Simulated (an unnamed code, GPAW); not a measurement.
## Polarisability and absorbance of two-dimensional TePtSe (model structure)

Aim: how much light one layer of TePtSe (model structure) absorbs, and at which energies. The cell was made here by substitution or stacking, whether or not such a phase is known. The cell is first relaxed with the unnamed code.

Calculated with GPAW 26.7.0; DFT, LDA, plane-wave PAW (GPAW data sets), scalar-relativistic, RPA, optical limit.

### Step 1. The starting structure

The cell holds 3 atoms: 1 Pt, 1 Te and 1 Se. Its edges and angles: a = 3.852 Å, b = 3.852 Å, c = 28.796 Å, α = 90.0°, β = 90.0°, γ = 120.0°. The Te of the upper face replaced by Se in a single layer of Te2Pt. Vacuum lies along c. The height across the vacuum is the one that the program set for its solve, not the one typed.

### Step 2. Relaxation

Spectra hang on bond lengths, so the cell is first brought to its minimum.

This step: DFT, LDA, plane-wave PAW, default files, scalar-relativistic, relaxation (unnamed code).

Contents of input.yaml:

```yaml
crystal:
  lattice:
    - [3.85232524, 0.0, 0.0]
    - [-1.92616262, 3.33621152, 0.0]
    - [0.0, 0.0, 18.6005]
  atoms:
    - { symbol: Pt, position: [0.33333333, 0.66666667, 0.5] }
    - { symbol: Te, position: [0.66666667, 0.33333333, 0.43284462] }
    - { symbol: Se, position: [0.0, 0.0, 0.56715538] }
  periodic: [true, true, false]
kpoints:
  mp_grid: { grid: [7, 7, 1] }
scf:
  occupations: { method: fermi_dirac, width: 0.05 }
hamiltonian:
  xc: lda
output:
  forces: true
  stress: true
relax:
  f_tol: 0.02
  max_steps: 50
  cell: {}
```

Started as:

```
$ dft run input.yaml --threads 1 --pin off --max-ram 4096MiB --backend cpu --events-out ev --progress --plain --runs-dir out
```

Numbers of over 12 decimals in the logs are rounded to 6 here.

Output:

```text
Warning: crystal.periodic: the lattice vector that does not repeat stood 0.000° off the slab's normal, 18.601 Å along it as the deck builds it. The run solves the slab on a vector along the normal, 28.796 Å long, with every atom where it was (on the deck's vector they left 16.10 Å outside them, and the widest stretch free of ions among them is 1.25 Å). A fractional position that the run reports is one of the run's ce [...]
crystal.periodic: the lattice vector that does not repeat stood 0.000° off the slab's normal, 18.601 Å along it as the deck builds it. The run solves the slab on a vector along the normal, 28.796 Å long, with every atom where it was (on the deck's vector they left 16.10 Å outside them, and the widest stretch free of ions among them is 1.25 Å). A fractional position that the run reports is one of the run's cell, which [...]
Engine: dft, aarch64-unknown-linux-gnu
Pseudopotentials: kind: paw
Pseudopotential: Pt, paw, valence charge 18, recommended cutoff 420 eV (normal), Pt.paw
Pseudopotential: Te, paw, valence charge 16, recommended cutoff 420 eV (normal), Te.paw
Pseudopotential: Se, paw, valence charge 16, recommended cutoff 420 eV (normal), Se.paw
Functional definition: SPW92
  exchange = slater_x
  correlation = pw_c
Crystal: 3 atoms, lattice volume = 370.097 Å³
Basis set: ecut = 420 eV, 7249 PW (Γ)
Bands: 30, of which v1, the nominal top of the filled ones, is band 25 counted from 1 (24 counted from 0)
Symmetry: 6 space group operations
Space group: P3m1 (ITA 156), of the structure as read, at distance tolerance 7.2e-5 Å
k-points: 8 of 49 (time reversal used)
Non-local potential: Pt, projectors of the file, l = 0: 3, l = 1: 2, l = 2: 2, l = 3: 1
Non-local potential: Te, projectors of the file, l = 0: 2, l = 1: 2, l = 2: 2, l = 3: 2
Non-local potential: Se, projectors of the file, l = 0: 2, l = 1: 2, l = 2: 3, l = 3: 1
PAW form: soft (Blöchl's): semilocal exchange-correlation on the pseudo side does not see the compensation charge
PAW frozen core: Pt, regenerated for the run's functional, and the local potential with it (the file was generated under x = pbe(κ = 0.804, μ = 0.219515), c = pbe(β = 0.066725))
PAW frozen core: Te, regenerated for the run's functional, and the local potential with it (the file was generated under x = pbe(κ = 0.804, μ = 0.219515), c = pbe(β = 0.066725))
PAW frozen core: Se, regenerated for the run's functional, and the local potential with it (the file was generated under x = pbe(κ = 0.804, μ = 0.219515), c = pbe(β = 0.066725))
PAW one-centre angular grid: Pt, 590 points (default); XC on 64 Gauss nodes
PAW one-centre angular grid: Te, 590 points (default); XC on 64 Gauss nodes
PAW one-centre angular grid: Se, 590 points (default); XC on 64 Gauss nodes
Initial density: superposition of atomic densities (neutral atoms: chi_scale 0, normalization atom), corrected by the library's trained network
Initial wavefunctions: pseudopotential atomic-orbital guess
Functional: x = slater, c = lda
SCF iter   1: F=—  HF=-24456.209673 eV  |F-HF|=—  |Δ(HF+E_count)|=         —  Δρ=2.64e-3  dr2=3.33e-2  ethr=1.77e-3  ⟨swp⟩=14.0  Hψ=1668  notcnv=0
preconditioner: auto → Resta (q_TF=auto, 1.954 Å⁻¹)  ε∞=2.0  [insulator: Δε(μ)=1.181 eV  Ē_g=9.199 eV  σ=0.050 eV  W_gap=1.00  n_scr=46 (ndim 8)  ℏωp=9.1 eV  f_vac=0.781  D(μ)=0.00/eV (n_scr^D=0)  ε∞_Penn≈2.0  vacuum switching on, ρ_ref=6.1e-3 e/Å³]
SCF iter   2: F=—  HF=-24456.201636 eV  |F-HF|=—  |Δ(HF+E_count)|=   8.04e-3  Δρ=1.64e-3  dr2=6.31e-2  ethr=6.65e-5  ⟨swp⟩=4.0  Hψ=665  notcnv=0  defer=1
SCF iter   3: F=—  HF=-24456.197912 eV  |F-HF|=—  |Δ(HF+E_count)|=   3.72e-3  Δρ=1.03e-3  dr2=2.34e-2  ethr=6.65e-5  ⟨swp⟩=4.1  Hψ=433  notcnv=0  defer=1
SCF iter   4: F=—  HF=-24456.196217 eV  |F-HF|=—  |Δ(HF+E_count)|=   1.70e-3  Δρ=5.79e-4  dr2=3.73e-3  ethr=4.67e-5  ⟨swp⟩=2.5  Hψ=348  notcnv=0  defer=1
SCF iter   5: F=—  HF=-24456.195835 eV  |F-HF|=—  |Δ(HF+E_count)|=   3.82e-4  Δρ=1.99e-4  dr2=2.71e-4  ethr=7.46e-6  ⟨swp⟩=2.2  Hψ=332  notcnv=0  defer=1
SCF iter   6: F=—  HF=-24456.195856 eV  |F-HF|=—  |Δ(HF+E_count)|=   2.07e-5  Δρ=4.65e-5  dr2=7.40e-6  ethr=5.42e-7  ⟨swp⟩=3.0  Hψ=424  notcnv=0  defer=1
SCF iter   7: F=—  HF=-24456.195820 eV  |F-HF|=—  |Δ(HF+E_count)|=   3.62e-5  Δρ=1.26e-5  dr2=8.70e-7  ethr=1.48e-8  ⟨swp⟩=3.4  Hψ=504  notcnv=0  defer=1
SCF iter   8: F=-24456.195820 eV  HF=-24456.195820 eV  |F-HF|=1.80e-8  |Δ(HF+E_count)|=   4.03e-7  Δρ=3.58e-6  dr2=8.28e-8  ethr=2.00e-10  ⟨swp⟩=6.0  Hψ=1371  notcnv=0
SCF 1 converged in 8 iterations: F = -24456.195820 eV  dr2 = 8.28e-8
  greatest PAW one-centre occupation: 1.000 electrons in one spin orbital (limit 2), on the Se atom at site 2 (counted from 0), in its partial waves of l = 2
relax step   1: F+E_penalty+E_count = -24456.19582012 eV  Δ(F+E_penalty+E_count) = +0.000e0 eV  max|allowed force component| = 1.343e0 eV/Å  Δτ_max = 0.0000 Å  P = +1.499 N/m  Ω = 370.097 Å³  fix = [c, alpha, beta]  reactions: c +0.000 N/m  (8 SCF iters, dr2 threshold 1.00e-7 eV, accepted)
Crystal: 3 atoms, lattice volume = 366.657 Å³
Basis set: ecut = 420 eV, 7141 PW (Γ)
Initial density: handed on by an earlier stage of this run
Initial wavefunctions: those handed on with the density
iter 1 solved again at ethr=1.13e-4 eV; its pass at ethr=3.10e-3 eV (dr2=5.66e-2 eV) is discarded
SCF iter   1: F=—  HF=-24456.182964 eV  |F-HF|=—  |Δ(HF+E_count)|=         —  Δρ=6.71e-3  dr2=5.93e-2  ethr=1.13e-4  ⟨swp⟩=2.5  Hψ=1732  notcnv=0
preconditioner: auto → Resta (q_TF=auto, 1.957 Å⁻¹)  ε∞=2.1  [insulator: Δε(μ)=0.710 eV  Ē_g=8.700 eV  σ=0.050 eV  W_gap=1.00  n_scr=46 (ndim 8)  ℏωp=9.1 eV  f_vac=0.768  D(μ)=0.01/eV (n_scr^D=0)  ε∞_Penn≈2.1  vacuum switching on, ρ_ref=5.5e-3 e/Å³]
SCF iter   2: F=—  HF=-24456.169593 eV  |F-HF|=—  |Δ(HF+E_count)|=   1.34e-2  Δρ=3.44e-3  dr2=1.59e-2  ethr=1.13e-4  ⟨swp⟩=3.6  Hψ=473  notcnv=0
SCF iter   3: F=—  HF=-24456.170897 eV  |F-HF|=—  |Δ(HF+E_count)|=   1.30e-3  Δρ=1.71e-3  dr2=4.30e-2  ethr=3.18e-5  ⟨swp⟩=3.0  Hψ=413  notcnv=0  recentre
SCF iter   4: F=—  HF=-24456.168874 eV  |F-HF|=—  |Δ(HF+E_count)|=   2.02e-3  Δρ=8.50e-4  dr2=2.53e-2  ethr=3.18e-5  ⟨swp⟩=3.1  Hψ=375  notcnv=0
SCF iter   5: F=—  HF=-24456.167123 eV  |F-HF|=—  |Δ(HF+E_count)|=   1.75e-3  Δρ=3.00e-4  dr2=3.08e-4  ethr=3.18e-5  ⟨swp⟩=2.4  Hψ=318  notcnv=0
SCF iter   6: F=—  HF=-24456.167163 eV  |F-HF|=—  |Δ(HF+E_count)|=   4.04e-5  Δρ=1.11e-4  dr2=5.65e-5  ethr=6.16e-7  ⟨swp⟩=3.4  Hψ=468  notcnv=0  defer=1
[...]
SCF iter   2: F=—  HF=-24456.280333 eV  |F-HF|=—  |Δ(HF+E_count)|=   1.96e-3  Δρ=1.70e-3  dr2=1.89e-2  ethr=3.32e-5  ⟨swp⟩=3.5  Hψ=454  notcnv=0
SCF iter   3: F=—  HF=-24456.281189 eV  |F-HF|=—  |Δ(HF+E_count)|=   8.56e-4  Δρ=1.27e-3  dr2=3.30e-2  ethr=3.32e-5  ⟨swp⟩=3.1  Hψ=402  notcnv=0
SCF iter   4: F=—  HF=-24456.278490 eV  |F-HF|=—  |Δ(HF+E_count)|=   2.70e-3  Δρ=3.78e-4  dr2=7.22e-4  ethr=3.32e-5  ⟨swp⟩=2.5  Hψ=359  notcnv=0
SCF iter   5: F=—  HF=-24456.278438 eV  |F-HF|=—  |Δ(HF+E_count)|=   5.21e-5  Δρ=1.30e-4  dr2=4.01e-5  ethr=1.44e-6  ⟨swp⟩=3.4  Hψ=417  notcnv=0
SCF iter   6: F=—  HF=-24456.278433 eV  |F-HF|=—  |Δ(HF+E_count)|=   5.33e-6  Δρ=3.04e-5  dr2=2.93e-6  ethr=8.03e-8  ⟨swp⟩=3.5  Hψ=526  notcnv=0
SCF iter   7: F=—  HF=-24456.278384 eV  |F-HF|=—  |Δ(HF+E_count)|=   4.85e-5  Δρ=1.03e-5  dr2=4.08e-7  ethr=5.87e-9  ⟨swp⟩=3.0  Hψ=469  notcnv=0
SCF iter   8: F=—  HF=-24456.278385 eV  |F-HF|=—  |Δ(HF+E_count)|=   1.89e-7  Δρ=2.25e-6  dr2=1.85e-8  ethr=8.16e-10  ⟨swp⟩=3.5  Hψ=523  notcnv=0
SCF iter   9: F=—  HF=-24456.278385 eV  |F-HF|=—  |Δ(HF+E_count)|=   1.87e-8  Δρ=7.74e-7  dr2=2.19e-9  ethr=3.69e-11  ⟨swp⟩=3.0  Hψ=492  notcnv=0
SCF iter  10: F=—  HF=-24456.278385 eV  |F-HF|=—  |Δ(HF+E_count)|=   2.91e-9  Δρ=1.73e-7  dr2=8.02e-11  ethr=4.38e-12  ⟨swp⟩=3.5  Hψ=520  notcnv=0
SCF iter  11: F=-24456.278385 eV  HF=-24456.278385 eV  |F-HF|=9.09e-11  |Δ(HF+E_count)|=  2.55e-11  Δρ=4.29e-8  dr2=9.90e-12  ethr=1.00e-12  ⟨swp⟩=9.4  Hψ=1412  notcnv=0
SCF 3 converged in 11 iterations: F = -24456.278385 eV  dr2 = 9.90e-12
relax step   3: F+E_penalty+E_count = -24456.27838456 eV  Δ(F+E_penalty+E_count) = -8.256e-2 eV  max|allowed force component| = 1.313e-1 eV/Å  Δτ_max = 0.0971 Å  P = -0.691 N/m  Ω = 366.538 Å³  energy of the carried Pulay correction = +1.776e-4 eV  fix = [c, alpha, beta]  reactions: c -0.000 N/m  (11 SCF iters, accepted)
[...]
relax step   4: F+E_penalty+E_count = -24456.28150976 eV  Δ(F+E_penalty+E_count) = -3.125e-3 eV  max|allowed force component| = 2.321e-2 eV/Å  Δτ_max = 0.0087 Å  P = -0.201 N/m  Ω = 363.459 Å³  energy of the carried Pulay correction = +3.326e-4 eV  fix = [c, alpha, beta]  reactions: c -0.000 N/m  (7 SCF iters, dr2 threshold 3.00e-7 eV, accepted)
[...]
relax step   5: F+E_penalty+E_count = -24456.28177140 eV  Δ(F+E_penalty+E_count) = -2.616e-4 eV  max|allowed force component| = 2.229e-2 eV/Å  Δτ_max = 0.0015 Å  P = +0.047 N/m  Ω = 362.173 Å³  energy of the carried Pulay correction = +3.977e-4 eV  fix = [c, alpha, beta]  reactions: c +0.000 N/m  (6 SCF iters, dr2 threshold 6.49e-8 eV, accepted)
[...]
relax step   6: F+E_penalty+E_count = -24456.28179384 eV  Δ(F+E_penalty+E_count) = -2.244e-5 eV  max|allowed force component| = 2.944e-4 eV/Å  Δτ_max = 0.0013 Å  P = -0.000 N/m  Ω = 362.262 Å³  energy of the carried Pulay correction = +3.932e-4 eV  fix = [c, alpha, beta]  reactions: c -0.000 N/m  (5 SCF iters, dr2 threshold 3.10e-8 eV, accepted)
Initial wavefunctions: pseudopotential atomic-orbital guess (no wavefunctions were taken with the density)
iter 1 solved again at ethr=2.26e-6 eV; its pass at ethr=3.10e-3 eV (dr2=1.13e-3 eV) is discarded
SCF iter   1: F=—  HF=-24456.281466 eV  |F-HF|=—  |Δ(HF+E_count)|=         —  Δρ=1.32e-5  dr2=1.47e-7  ethr=2.26e-6  ⟨swp⟩=5.6  Hψ=2507  notcnv=0
eigensolver tolerance schedule: the retry pair's looser diagonalisation over-reported the residual by 7675.82 of it (diagonalisation noise at an unbounded share of the residual, at the tolerance the schedule requests for it); recorded, not acted on — ethr = c·dr2/N_el stays at c = 1.0e-1
preconditioner: auto → Resta (q_TF=auto, 1.961 Å⁻¹)  ε∞=2.0  [insulator: Δε(μ)=0.984 eV  Ē_g=9.010 eV  σ=0.050 eV  W_gap=1.00  n_scr=46 (ndim 8)  ℏωp=9.2 eV  f_vac=0.775  D(μ)=0.00/eV (n_scr^D=0)  ε∞_Penn≈2.0  vacuum switching on, ρ_ref=5.9e-3 e/Å³]
SCF iter   2: F=—  HF=-24456.281424 eV  |F-HF|=—  |Δ(HF+E_count)|=   4.25e-5  Δρ=8.43e-6  dr2=1.79e-7  ethr=2.94e-10  ⟨swp⟩=5.2  Hψ=829  notcnv=0
SCF iter   3: F=—  HF=-24456.281424 eV  |F-HF|=—  |Δ(HF+E_count)|=   7.12e-9  Δρ=5.48e-6  dr2=1.33e-7  ethr=2.94e-10  ⟨swp⟩=2.9  Hψ=461  notcnv=0
SCF iter   4: F=—  HF=-24456.281424 eV  |F-HF|=—  |Δ(HF+E_count)|=   1.58e-8  Δρ=1.71e-6  dr2=3.10e-8  ethr=2.67e-10  ⟨swp⟩=2.8  Hψ=375  notcnv=0
SCF iter   5: F=—  HF=-24456.281424 eV  |F-HF|=—  |Δ(HF+E_count)|=   2.05e-9  Δρ=1.13e-6  dr2=1.18e-8  ethr=6.19e-11  ⟨swp⟩=2.6  Hψ=343  notcnv=0
SCF iter   6: F=—  HF=-24456.281424 eV  |F-HF|=—  |Δ(HF+E_count)|=  6.77e-10  Δρ=5.26e-7  dr2=1.70e-9  ethr=2.35e-11  ⟨swp⟩=2.1  Hψ=323  notcnv=0
SCF iter   7: F=—  HF=-24456.281424 eV  |F-HF|=—  |Δ(HF+E_count)|=  8.73e-11  Δρ=1.40e-7  dr2=1.45e-10  ethr=3.41e-12  ⟨swp⟩=2.1  Hψ=345  notcnv=0
SCF iter   8: F=-24456.281424 eV  HF=-24456.281424 eV  |F-HF|=5.09e-11  |Δ(HF+E_count)|=    0.00e0  Δρ=2.02e-8  dr2=1.35e-12  ethr=1.00e-12  ⟨swp⟩=8.5  Hψ=1590  notcnv=0
SCF 7 converged in 8 iterations: F = -24456.281424 eV  dr2 = 1.35e-12
relax step   7: F+E_penalty+E_count = -24456.28142351 eV  Δ(F+E_penalty+E_count) = +3.703e-4 eV  max|allowed force component| = 3.885e-4 eV/Å  Δτ_max = 0.0000 Å  P = -0.000 N/m  Ω = 362.262 Å³  fix = [c, alpha, beta]  reactions: c -0.000 N/m  stress off target by 4.89e-4 N/m on what of the cell is left free  SCF on the basis re-selected at this cell (its energy is not comparable with the rows above)  (8 SCF iters)
basis re-selected at this cell: Δ(F+E_penalty+E_count) = +3.703e-4 eV, ΔP = -0.000 N/m vs the last step (what re-selecting the basis moved, of the pressure what is left beyond the Pulay correction that the steps carried, after the strain that the cell walked since its last selection, with what the two solves' SCF thresholds leave and, on support functions, any second-order correction that the steps lacked; it is no m [...]
SCF converged after 8 iterations
Free energy (F): -24456.281424 eV
Harris-Foulkes:  -24456.281424 eV  (|F-HF|=5.09e-11)
Internal energy: -24456.281413 eV  (E = F + TS)
E sigma→0 (E₀):  -24456.281418 eV
Entropy (-TS):   -0.000011 eV (-0.004 meV/atom)
Fermi energy:    -4.934511 eV
--- Per-component energies (eV) ---
  E_band       = -1737.998980
  E_kinetic    = 941.076426
  E_local      = -110760.277551  (includes V_loc(G=0)·N_el)
  E_nonlocal   = -686.785619
  E_hartree    = 54870.582022
  E_xc         = -488.404461
  E_vxc        = -506.872466  (∫ρ·V_xc dr)
  E_paw        = -15515.846494  (= ΣΔE_a)
  E_vpaw       = -466.303077  (= ΣTr[D̂ρ^β])
  E_aug_tail   = -0.000639  (compensation charges beyond the density's cutoff)
  E_ewald      = 47180.015011
  E_core_change = 3.359893  (= ΣΔE_core)
  E_smearing   = -0.000011  (= −TS)
  E_closure    = -0.000000  (closes the sum)
  Σ components = -24456.281424   (vs F -24456.281424, Δ=0.00e0)
--- Forces (eV/Å), atoms counted from 1 ---
  atom   1  Pt    -0.00000000     0.00000000    -0.00024327
  atom   2  Te     0.00000000    -0.00000000    -0.00020587
  atom   3  Se     0.00000000     0.00000000     0.00035818
  max |Σ_I F_I| component: 9.10e-5 eV/Å
--- 2D stress c σ (N/m, compression-positive) ---
       -0.000489      -0.000000       0.000000
       -0.000000      -0.000489       0.000000
        0.000000       0.000000      -0.000000
  P = ½ c Tr σ = -0.0005 N/m
--- Relaxed structure (6 steps of the walk, 5 accepted, 1 SCFs on fresh bases) ---
  F+E_penalty+E_count = -24456.28142351 eV   max|allowed force component| = 3.885e-4 eV/Å   (the final SCF, on the basis selected at the relaxed cell)
  cell:  # Å, volume = 362.2615 Å³
    - [3.811325, -1.5173187609217287e-18, 0]
    - [-1.905662, 3.300704, 0]
    - [0, 0, 28.796495]
  atoms:
    - { symbol: Pt, position: [0.333333, 0.666667, 0.324442] }
    - { symbol: Te, position: [0.666667, 0.333333, 0.275996] }
    - { symbol: Se, position: [1.7540748391389486e-18, 0, 0.368456] }
```

The job ended after 54 s (1 thread of Arm Neoverse V2, shared host; peak memory 0.48 GiB).

With the open boundary the program solves in a cell lengthened to 28.8 Å along the normal; volumes below are of that cell.

Step by step:

```csv
step,energy less that of the first step (eV),largest force component (eV/Å),volume (Å³)
1,0.0000,1.3433,370.10
2,0.0287,1.3469,366.66
3,-0.0826,0.1313,366.54
4,-0.0857,0.0232,363.46
5,-0.0860,0.0223,362.17
6,-0.0860,0.0003,362.26
7*,-0.0856,0.0004,362.26
```

Relaxation steps marked * repeat the geometry before them on a plane-wave basis chosen anew for their cell, so energy and pressure can jump there. Relaxation step 2 was tried and not accepted.

The run keeps the 6 symmetry operations that it works with, so distortions that break them were not tested.

```csv
cell as run,before,after,change
a (Å),3.852,3.811,-1.1 %
b (Å),3.852,3.811,-1.1 %
```

The atoms that moved most (Å, along periodic axes as changes of fractional coordinates times the final cell, across vacuum about the mean position):

```csv
atom,dx,dy,dz,length
Te2,0.000,0.000,-0.103,0.103
Se3,0.000,0.000,0.061,0.061
Pt1,0.000,0.000,0.043,0.043
```

Final coordinates:

```xyz
3
Lattice="3.8113 0.0000 0.0000 -1.9057 3.3007 0.0000 0.0000 0.0000 28.7965" Properties=species:S:1:pos:R:3
Pt    0.0000    2.2005    9.3428
Te    1.9057    1.1002    7.9477
Se    0.0000    0.0000   10.6102
```

The relaxation ends with a largest force component of 3.9e-4 eV/Å.

[end of part 1 of 2]

[Machine, clock and banner lines and Python warnings are left out of the logs.]

[Logs are printed without paths, hosts, clocks, repeated set-up lines and the standing remarks that a program may print on its own settings, such as how far it seeks lower states.]

[Hosts, paths, dates, database ids (printed as entryN), source tags and the programs' standing remarks are cut or masked in the printed files.]
